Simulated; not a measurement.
SiC (Moissanite 3C), space group F-43m: Im ε against photon energy.

Computed with an electronic-structure code: DFT, PBE, plane-wave PAW, default files, scalar-relativistic, independent-particle optical response without local fields. Settings: response mesh 6×6×6, line width 0.15 eV, cutoff 420 eV, fixed occupations. Excitons and phonon-assisted transitions are missing, and so are local fields; PBE gaps are as a rule too small, which pulls the onset down and ε∞ up.

Im ε, any direction against photon energy; read off at these points:

| photon energy (eV) | Im ε, any direction |
| --- | --- |
| 4.00 | 0 |
| 4.50 | 0.350 |
| 5.00 | 3.14 |
| 5.50 | 6.09 |
| 6.00 | 10.7 |
| 6.50 | 19.0 |
| 6.85 | 26.8 |
| 7.00 | 24.5 |
| 7.50 | 9.09 |
| 8.00 | 12.4 |
| 8.20 | 16.3 |
| 8.50 | 14.5 |
| 9.00 | 9.82 |
| 9.50 | 7.67 |
| 10.00 | 5.86 |
| 10.50 | 4.43 |
| 11.00 | 3.59 |
| 11.50 | 2.81 |
| 12.00 | 2.86 |
| 12.50 | 2.26 |
| 13.00 | 1.94 |
| 13.50 | 1.56 |
| 14.00 | 1.44 |
| 14.50 | 1.32 |
| 15.00 | 1.18 |

Q: What does this show?

Distinct peaks of the Im ε, any direction stand at 6.85 and 8.20 eV; the one at 6.85 eV is strongest. It passes 3 % of its top at 4.6 eV. Light drives vertical transitions, so the absorption sets in only above the least direct gap, 4.55 eV, apart from the broadening.

Run time: 1.4 s on 4 threads of Arm Neoverse V1, shared host (SCF and optical response, PBE, SiC, 2 atoms, k-mesh 9×9×9, cutoff 420 eV, dense mesh 6×6×6).

[Hosts, paths, dates, database ids (printed as entryN), source tags and the programs' standing remarks are cut or masked in the printed files.]
